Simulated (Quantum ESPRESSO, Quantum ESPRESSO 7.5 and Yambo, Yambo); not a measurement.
## TlBr (Pm-3m): G0W0 with Yambo, start to end

Wanted: ground state, empty states, screening and self-energy for TlBr (Pm-3m).

Main program and level: Quantum ESPRESSO 7.5 and Yambo 5.3.0; PBE and many-body steps on it, plane waves.

### Step 1. Set-up

The structure is cubic, space group Pm-3m (No. 221). The conventional cell has a = 3.980 Å, b = 3.980 Å, c = 3.980 Å, α = 90.00°, β = 90.00°, γ = 90.00°. Tl has 8 Br at 3.45 Å nearest. Nearest to Br lie 8 Tl at 3.45 Å. Farther neighbours and most contacts between anions are not listed.

The cell and positions come from the Crystallography Open Database and are kept as given unless a step says otherwise. Spin-orbit coupling is left out unless a step names it.

### Step 2. Ground state

This step: Quantum ESPRESSO 7.5; DFT, PBE, plane waves, norm-conserving pseudopotentials.

The ground-state density comes first.

pw.in reads:

```
&control
  calculation = 'scf'
  prefix = 'x'
  outdir = 'o'
  pseudo_dir = 'pseudo'
/
&system
  ibrav = 0
  nat = 2
  ntyp = 2
  ecutwfc = 76.0
  nbnd = 24
  force_symmorphic = .true.
/
&electrons
  conv_thr = 1e-10
  electron_maxstep = 80
  mixing_beta = 0.5
/
ATOMIC_SPECIES
  Tl 204.38 Tl.upf
  Br 79.904 Br.upf
CELL_PARAMETERS angstrom
  3.9800000000 0.0000000000 0.0000000000
  0.0000000000 3.9800000000 0.0000000000
  0.0000000000 0.0000000000 3.9800000000
ATOMIC_POSITIONS crystal
  Tl 0.0000000000 0.0000000000 0.0000000000
  Br 0.5000000000 0.5000000000 0.5000000000
K_POINTS automatic
  6 6 6 0 0 0
```

Started as:

```console
OMP_NUM_THREADS=1 mpirun -n 8 pw.x -nk 8 -in pw.in > pw.out
```

The log of the run:

```text
Program PWSCF v.7.5 starts

     This program is part of the open-source Quantum ESPRESSO suite
     for quantum simulation of materials; please cite
         "P. Giannozzi et al., J. Phys.:Condens. Matter 21 395502 (2009);
         "P. Giannozzi et al., J. Phys.:Condens. Matter 29 465901 (2017);
         "P. Giannozzi et al., J. Chem. Phys. 152 154105 (2020);
     in publications or presentations arising from this work. More details at
     Message from routine setup:
     using ibrav=0 with symmetry is DISCOURAGED, use correct ibrav instead

     G-vector sticks info

     bravais-lattice index     =            0
     lattice parameter (alat)  =       7.5211  a.u.
     unit-cell volume          =     425.4473 (a.u.)^3
     number of atoms/cell      =            2
     number of atomic types    =            2
     number of electrons       =        38.00
     number of Kohn-Sham states=           24
     kinetic-energy cutoff     =      76.0000  Ry
     charge density cutoff     =     304.0000  Ry
     scf convergence threshold =      1.0E-10
     mixing beta               =       0.5000
     number of iterations used =            8  plain     mixing
     Exchange-correlation= PBE
                           (   1   4   3   4   0   0   0)

     celldm(1)=   7.521110  celldm(2)=   0.000000  celldm(3)=   0.000000
     celldm(4)=   0.000000  celldm(5)=   0.000000  celldm(6)=   0.000000

     crystal axes: (cart. coord. in units of alat)
               a(1) = (   1.000000   0.000000   0.000000 )
               a(2) = (   0.000000   1.000000   0.000000 )
               a(3) = (   0.000000   0.000000   1.000000 )

     reciprocal axes: (cart. coord. in units 2 pi/alat)
               b(1) = (  1.000000  0.000000  0.000000 )
               b(2) = (  0.000000  1.000000  0.000000 )
               b(3) = (  0.000000  0.000000  1.000000 )
     Pseudo is Norm-conserving + core correction, Zval = 21.0
     Generated using ONCVPSP code by D. R. Hamann
     Using radial grid of 2026 points,  7 beta functions with:
     Pseudo is Norm-conserving + core correction, Zval = 17.0
     Generated using ONCVPSP code by D. R. Hamann
     Using radial grid of 1098 points,  6 beta functions with:
     Tl               21.00   204.38000     Tl( 1.00)
     Br               17.00    79.90400     Br( 1.00)

     48 Sym. Ops., with inversion, found

   Cartesian axes

     site n.     atom                  positions (alat units)
         1        Tl     tau(   1) = (   0.0000000   0.0000000   0.0000000  )
         2        Br     tau(   2) = (   0.5000000   0.5000000   0.5000000  )

     number of k points=    20
                       cart. coord. in units 2pi/alat
        k(    1) = (   0.0000000   0.0000000   0.0000000), wk =   0.0092593
        k(    2) = (   0.0000000   0.0000000   0.1666667), wk =   0.0555556
        k(    3) = (   0.0000000   0.0000000   0.3333333), wk =   0.0555556
        k(    4) = (   0.0000000   0.0000000  -0.5000000), wk =   0.0277778
        k(    5) = (   0.0000000   0.1666667   0.1666667), wk =   0.1111111
        k(    6) = (   0.0000000   0.1666667   0.3333333), wk =   0.2222222
        k(    7) = (   0.0000000   0.1666667  -0.5000000), wk =   0.1111111
        k(    8) = (   0.0000000   0.3333333   0.3333333), wk =   0.1111111
        k(    9) = (   0.0000000   0.3333333  -0.5000000), wk =   0.1111111
        k(   10) = (   0.0000000  -0.5000000  -0.5000000), wk =   0.0277778
     [... 8 further rows ...]
        k(   19) = (   0.3333333  -0.5000000  -0.5000000), wk =   0.0555556
        k(   20) = (  -0.5000000  -0.5000000  -0.5000000), wk =   0.0092593

     Dense  grid:    38089 G-vectors     FFT dimensions: (  45,  45,  45)

     Initial potential from superposition of free atoms

     starting charge      37.9950, renormalised to      38.0000
     Starting wfcs are   22 randomized atomic wfcs +    2 random wfcs

     per-process dynamical memory:    29.6 Mb

     Self-consistent Calculation

     iteration #  1     ecut=    76.00 Ry     beta= 0.50

     Threshold (ethr) on eigenvalues was too large:
     Diagonalizing with lowered threshold

     total energy              =    -652.97522500 Ry
     estimated scf accuracy    <       0.05541434 Ry

     iteration #  2     ecut=    76.00 Ry     beta= 0.50

     total energy              =    -652.98900771 Ry
     estimated scf accuracy    <       0.00389954 Ry

     iteration #  3     ecut=    76.00 Ry     beta= 0.50

     total energy              =    -652.98954197 Ry
     estimated scf accuracy    <       0.00048562 Ry

     iteration #  4     ecut=    76.00 Ry     beta= 0.50

     total energy              =    -652.98960030 Ry
     estimated scf accuracy    <       0.00001835 Ry

     iteration #  5     ecut=    76.00 Ry     beta= 0.50

     total energy              =    -652.98960397 Ry
     estimated scf accuracy    <       0.00000597 Ry

     iteration #  6     ecut=    76.00 Ry     beta= 0.50

     total energy              =    -652.98960468 Ry
     estimated scf accuracy    <       0.00000275 Ry

     iteration #  7     ecut=    76.00 Ry     beta= 0.50

     total energy              =    -652.98960528 Ry
     estimated scf accuracy    <       0.00000017 Ry

     iteration #  8     ecut=    76.00 Ry     beta= 0.50

     total energy              =    -652.98960531 Ry
     estimated scf accuracy    <          4.3E-10 Ry

     iteration #  9     ecut=    76.00 Ry     beta= 0.50

     End of self-consistent calculation

          k = 0.0000 0.0000 0.0000 (  4729 PWs)   bands (ev):

  -117.9295 -63.0348 -63.0348 -63.0348 -51.9405 -51.9405 -51.9405 -51.9401
   -51.9401  -6.2062  -2.5774  -2.5774  -2.4015  -2.4015  -2.4015   2.8811
     6.2296   6.2296   6.2296  14.5495  14.5495  14.7602  14.7602  14.7602

          k = 0.0000 0.0000 0.1667 (  4773 PWs)   bands (ev):

  -117.9295 -63.0349 -63.0348 -63.0348 -51.9405 -51.9405 -51.9405 -51.9401
   -51.9401  -6.1500  -2.5748  -2.5445  -2.4167  -2.4167  -2.4002   2.6523
     6.3442   6.3442   6.3873  12.7392  14.3884  14.3884  14.7214  16.0518

          k = 0.0000 0.0000 0.3333 (  4769 PWs)   bands (ev):

  -117.9295 -63.0351 -63.0348 -63.0348 -51.9405 -51.9405 -51.9405 -51.9401
   -51.9401  -6.0320  -2.5697  -2.4810  -2.4467  -2.4467  -2.3974   2.2095
     6.5925   6.5925   6.9390  10.5793  13.6595  13.6595  15.1843  18.3902

          k = 0.0000 0.0000-0.5000 (  4748 PWs)   bands (ev):

     [... further k-points ...]

     highest occupied, lowest unoccupied level (ev):     7.5293    9.3938

!    total energy              =    -652.98960531 Ry
     estimated scf accuracy    <          5.9E-11 Ry

     The total energy is the sum of the following terms:
     one-electron contribution =    -372.40857501 Ry
     hartree contribution      =     184.27711730 Ry
     xc contribution           =    -113.33962825 Ry
     ewald contribution        =    -351.51851935 Ry

     convergence has been achieved in   9 iterations

     XML data file, charge density, pseudopotentials, collected wavefunctions

=------------------------------------------------------------------------------=
   JOB DONE.
=------------------------------------------------------------------------------=
```

Wall time 5.8 s (8 MPI ranks of Arm Neoverse V2, shared host); peak memory 0.56 GiB; 45 s of CPU time.

Numbers from this step:

| Property | Result |
| --- | --- |
| total energy | -8884.3762 eV |
| gap | 1.865 eV |
| k of the valence top | 0, 0, -0.5 |
| k of the conduction bottom | 0, 0, -0.5 |
| least direct gap | 1.865 eV |

The gap is direct, at (0.000, 0.000, -0.500).

### Step 3. Bands along the symmetry lines

Levels along a band path, at the cheap level, show where the edges lie and whether the meshes to come will hold them.

pw.in reads:

```
&control
  calculation = 'bands'
  prefix = 'x'
  outdir = 'o'
  pseudo_dir = 'pseudo'
/
&system
  ibrav = 0
  nat = 2
  ntyp = 2
  ecutwfc = 76.0
  nbnd = 25
  force_symmorphic = .true.
/
&electrons
  conv_thr = 1e-9
  electron_maxstep = 80
  diago_full_acc = .true.
  diago_thr_init = 5e-6
/
ATOMIC_SPECIES
  Tl 204.38 Tl.upf
  Br 79.904 Br.upf
CELL_PARAMETERS angstrom
  3.9800000000 0.0000000000 0.0000000000
  0.0000000000 3.9800000000 0.0000000000
  0.0000000000 0.0000000000 3.9800000000
ATOMIC_POSITIONS crystal
  Tl 0.0000000000 0.0000000000 0.0000000000
  Br 0.5000000000 0.5000000000 0.5000000000
K_POINTS crystal
  50
  0.00000000 0.00000000 0.00000000 1
  0.00000000 0.06250000 0.00000000 1
  0.00000000 0.12500000 0.00000000 1
  0.00000000 0.18750000 0.00000000 1
  0.00000000 0.25000000 0.00000000 1
  0.00000000 0.31250000 0.00000000 1
  0.00000000 0.37500000 0.00000000 1
  0.00000000 0.43750000 0.00000000 1
  0.00000000 0.50000000 0.00000000 1
  0.06250000 0.50000000 0.00000000 1
  0.12500000 0.50000000 0.00000000 1
  0.18750000 0.50000000 0.00000000 1
  0.25000000 0.50000000 0.00000000 1
  0.31250000 0.50000000 0.00000000 1
  0.37500000 0.50000000 0.00000000 1
  0.43750000 0.50000000 0.00000000 1
  0.50000000 0.50000000 0.00000000 1
  0.43750000 0.43750000 0.00000000 1
  0.37500000 0.37500000 0.00000000 1
  0.31250000 0.31250000 0.00000000 1
  0.25000000 0.25000000 0.00000000 1
  0.18750000 0.18750000 0.00000000 1
  0.12500000 0.12500000 0.00000000 1
  0.06250000 0.06250000 0.00000000 1
  0.00000000 0.00000000 0.00000000 1
  0.06250000 0.06250000 0.06250000 1
  0.12500000 0.12500000 0.12500000 1
  0.18750000 0.18750000 0.18750000 1
  0.25000000 0.25000000 0.25000000 1
  0.31250000 0.31250000 0.31250000 1
  0.37500000 0.37500000 0.37500000 1
  0.43750000 0.43750000 0.43750000 1
  0.50000000 0.50000000 0.50000000 1
  0.43750000 0.50000000 0.43750000 1
  0.37500000 0.50000000 0.37500000 1
  0.31250000 0.50000000 0.31250000 1
  0.25000000 0.50000000 0.25000000 1
  0.18750000 0.50000000 0.18750000 1
  0.12500000 0.50000000 0.12500000 1
  0.06250000 0.50000000 0.06250000 1
  0.00000000 0.50000000 0.00000000 1
  0.50000000 0.50000000 0.50000000 1
  0.50000000 0.50000000 0.43750000 1
  0.50000000 0.50000000 0.37500000 1
  0.50000000 0.50000000 0.31250000 1
  0.50000000 0.50000000 0.25000000 1
  0.50000000 0.50000000 0.18750000 1
  0.50000000 0.50000000 0.12500000 1
  0.50000000 0.50000000 0.06250000 1
  0.50000000 0.50000000 0.00000000 1
```

The log of the run:

```text
[banner, memory and clock lines left out]
Program PWSCF v.7.5 starts

     Atomic positions and unit cell read from directory:
     o/x.save/

     Message from routine setup:
     using ibrav=0 with symmetry is DISCOURAGED, use correct ibrav instead

     G-vector sticks info

     bravais-lattice index     =            0
     lattice parameter (alat)  =       7.5211  a.u.
     unit-cell volume          =     425.4473 (a.u.)^3
     number of atoms/cell      =            2
     number of atomic types    =            2
     number of electrons       =        38.00
     number of Kohn-Sham states=           25
     kinetic-energy cutoff     =      76.0000  Ry
     charge density cutoff     =     304.0000  Ry
     Exchange-correlation= PBE
                           (   1   4   3   4   0   0   0)

     celldm(1)=   7.521110  celldm(2)=   0.000000  celldm(3)=   0.000000
     celldm(4)=   0.000000  celldm(5)=   0.000000  celldm(6)=   0.000000

     crystal axes: (cart. coord. in units of alat)
               a(1) = (   1.000000   0.000000   0.000000 )
               a(2) = (   0.000000   1.000000   0.000000 )
               a(3) = (   0.000000   0.000000   1.000000 )

     reciprocal axes: (cart. coord. in units 2 pi/alat)
               b(1) = (  1.000000  0.000000  0.000000 )
               b(2) = (  0.000000  1.000000  0.000000 )
               b(3) = (  0.000000  0.000000  1.000000 )
     Pseudo is Norm-conserving + core correction, Zval = 21.0
     Generated using ONCVPSP code by D. R. Hamann
     Using radial grid of 2026 points,  7 beta functions with:
     Pseudo is Norm-conserving + core correction, Zval = 17.0
     Generated using ONCVPSP code by D. R. Hamann
     Using radial grid of 1098 points,  6 beta functions with:
     Tl               21.00   204.38000     Tl( 1.00)
     Br               17.00    79.90400     Br( 1.00)

     48 Sym. Ops., with inversion, found

   Cartesian axes

     site n.     atom                  positions (alat units)
         1        Tl     tau(   1) = (   0.0000000   0.0000000   0.0000000  )
         2        Br     tau(   2) = (   0.5000000   0.5000000   0.5000000  )

     number of k points=    50
                       cart. coord. in units 2pi/alat
        k(    1) = (   0.0000000   0.0000000   0.0000000), wk =   0.0400000
        k(    2) = (   0.0000000   0.0625000   0.0000000), wk =   0.0400000
        k(    3) = (   0.0000000   0.1250000   0.0000000), wk =   0.0400000
[...]
[... 38 further rows ...]
        k(   49) = (   0.5000000   0.5000000   0.0625000), wk =   0.0400000
        k(   50) = (   0.5000000   0.5000000   0.0000000), wk =   0.0400000

     Dense  grid:    38089 G-vectors     FFT dimensions: (  45,  45,  45)

     The potential is recalculated from file :
     o/x.save/charge-density

     Starting wfcs are   22 randomized atomic wfcs +    3 random wfcs

     Band Structure Calculation

     End of band structure calculation

          k = 0.0000 0.0000 0.0000 (  4729 PWs)   bands (ev):

  -117.9295 -63.0349 -63.0349 -63.0349 -51.9404 -51.9404 -51.9404 -51.9401
   -51.9401  -6.2062  -2.5775  -2.5775  -2.4015  -2.4015  -2.4015   2.8811
     6.2297   6.2297   6.2297  14.5495  14.5495  14.7602  14.7602  14.7602
    18.6878

          k = 0.0000 0.0625 0.0000 (  4773 PWs)   bands (ev):

[...]
18.9479

          k = 0.0000 0.1250 0.0000 (  4793 PWs)   bands (ev):

[...]
19.5717

[...]
k = 0.5000 0.5000 0.0625 (  4748 PWs)   bands (ev):

[...]
18.1731

          k = 0.5000 0.5000 0.0000 (  4780 PWs)   bands (ev):

[...]
-51.9400  -5.8570  -2.5048  -2.4448  -2.4448  -2.4054  -2.3498   3.7820
     4.6048   4.6048   6.8125  12.4037  12.4037  14.9207  15.2301  17.8770
    18.0509

     XML data file, pseudopotentials, collected wavefunctions
```

Run time: 3.5 s. Hardware: 8 MPI ranks; peak memory 0.47 GiB.

This step gave:

| Item | Value |
| --- | --- |
| gap | 1.864 eV |
| k of the valence top | 0, 0.5, 0 |
| k of the conduction bottom | 0, 0.5, 0 |
| least direct gap | 1.864 eV |

The gap is 1.864 eV, as in the run before at this level.

Electronic bands along the path, in eV, zero at the top of the highest filled band:

```csv
point,band 16,band 17,band 18,band 19,band 20,band 21,band 22,band 23
Γ,-4.65,-1.30,-1.30,-1.30,7.02,7.02,7.23,7.23
halfway,-5.10,-1.06,-1.06,-0.92,4.08,6.49,6.49,7.40
X,-5.53,-0.80,-0.80,0.00,1.86,5.77,5.77,8.02
halfway,-5.00,-2.09,-1.12,-0.76,3.40,5.12,6.40,8.68
M,-3.75,-2.92,-2.92,-0.72,4.87,4.87,7.39,7.70
halfway,-4.98,-2.18,-0.92,-0.37,3.63,5.45,6.50,8.65
Γ,-4.65,-1.30,-1.30,-1.30,7.02,7.02,7.23,7.23
halfway,-4.73,-1.84,-1.84,-0.57,4.46,4.46,4.92,9.99
R,-2.75,-1.92,-1.92,-1.92,2.15,2.15,2.15,12.81
halfway,-4.47,-2.06,-1.43,-1.39,3.49,3.65,5.83,9.77
X,-5.53,-0.80,-0.80,0.00,1.86,5.77,5.77,8.02
jump to R,-2.75,-1.92,-1.92,-1.92,2.15,2.15,2.15,12.81
halfway,-3.34,-2.49,-2.49,-1.38,3.42,3.42,4.13,9.71
M,-3.75,-2.92,-2.92,-0.72,4.87,4.87,7.39,7.70
```

The electronic bands as a text plot (rows in eV, shown from -8.0 to 7.2 only):

```
    6.9 |+++         +  +++   +++++                             +
    6.3 |+  +++    ++      +++ +++ +++               ++++      +
    5.6 | +    ++++         ++++                    +   ++
    5.0 |  +       +++++++++         ++++++           ++      + +
    4.4 |   +        +  ++    +         ++        ++ +       + +
    3.7 |                 ++++            +++    +  +         +
    3.1 |    +     ++                      ++    +++ +++    ++
    2.5 |     +   +                          +  ++      + ++
    1.8 |      +++                            ++         +
    1.2 |
    0.6 |
   -0.1 |      ****         **        **                **
   -0.7 |   ********************     *  **           *****     **
   -1.3 |****     * *     *   ********    *       ******    ***
   -2.0 |          ***      ***       ****************    **
   -2.6 |            ** ****                  ***         * *****
   -3.2 |              *                     *   *         ****
   -3.9 |             ****                 **     **           **
   -4.5 |**          *    *     *****   ***         *
   -5.1 |  ****   ***      *****     ***             ***
   -5.8 |      ***                                      **
   -6.4 |
   -7.0 |
   -7.7 |
         Γ      X      M          Γ            R        X|R     M
```

(Part 1 of 3 ends here.)

[Paths, hosts, dates, memory and timing lines, banners, echoed tables and standing remarks are left out of the program output.]

[Logs are printed without paths, hosts, clocks, repeated set-up lines and the standing remarks that a program may print on its own settings, such as how far it seeks lower states.]

[Runs of the session that timed out or met a known fault of the program may be left out.]

[Hosts, paths, dates, database ids (printed as entryN), source tags and the programs' standing remarks are cut or masked in the printed files.]
